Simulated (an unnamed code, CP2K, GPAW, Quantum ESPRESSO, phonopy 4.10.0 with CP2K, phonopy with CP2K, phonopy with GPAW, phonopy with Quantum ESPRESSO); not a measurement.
System: InAs, space group Fm-3m.

```xyz
2
Lattice="-2.8005 0.0000 2.8005 0.0000 2.8005 2.8005 -2.8005 2.8005 0.0000" Properties=species:S:1:pos:R:3 pbc="T T T"
In   -2.8005    2.8005    2.8005
As    0.0000    0.0000    0.0000
```

Method: GFN1-xTB tight binding, periodic (phonopy 4.10.0 with CP2K 2026.2). Run with force model GFN1-xTB, smearing width 0.0999611 eV, 14×14×14 k-mesh, 1×1×1 supercell, displacement 0.03 Å, n displaced cells 2.

No LO-TO term; unit eigenvectors of the mass-weighted matrix.

Question: Give the vibrational modes at Γ at this level of theory.

2 atoms give 6 modes, of which three are translations at zero and 3 are optical. In the optical mode the centre of mass rests, so As takes the share M(In)/(M(As) + M(In)) = 61 % of the kinetic energy. The highest mode in this list at Γ, 162.7 cm⁻¹, has its largest share on As (61 % of the kinetic energy).

Modes at Γ, with each element's share of the kinetic energy:

```tsv
mode	frequency (cm⁻¹)	symmetry	In %	As %
1	0.0	T1u	61	39
2	0.0	T1u	61	39
3	0.0	T1u	61	39
4	162.7	T1u	39	61
5	162.7	T1u	39	61
6	162.7	T1u	39	61
```

Displacements in mode 6 (162.7 cm⁻¹), the largest set to 1:
```
In1  0.27 -0.12 -0.65
As2 -0.42  0.19  1.00
```

Run time: 5.1 min on 4 threads of Arm Neoverse V2, shared host (CP2K, forces on displaced supercells, GFN1-xTB, InAs, 2 atoms, k-mesh 14×14×14, supercell 1×1×1).

[Host names and launcher messages were left out of these logs when they were recorded.]

[Logs are printed without paths, hosts, clocks, repeated set-up lines and the standing remarks that a program may print on its own settings, such as how far it seeks lower states.]

[Hosts, paths, dates, database ids (printed as entryN), source tags and the programs' standing remarks are cut or masked in the printed files.]

[This study's Quantum ESPRESSO runs used version 7.5.]
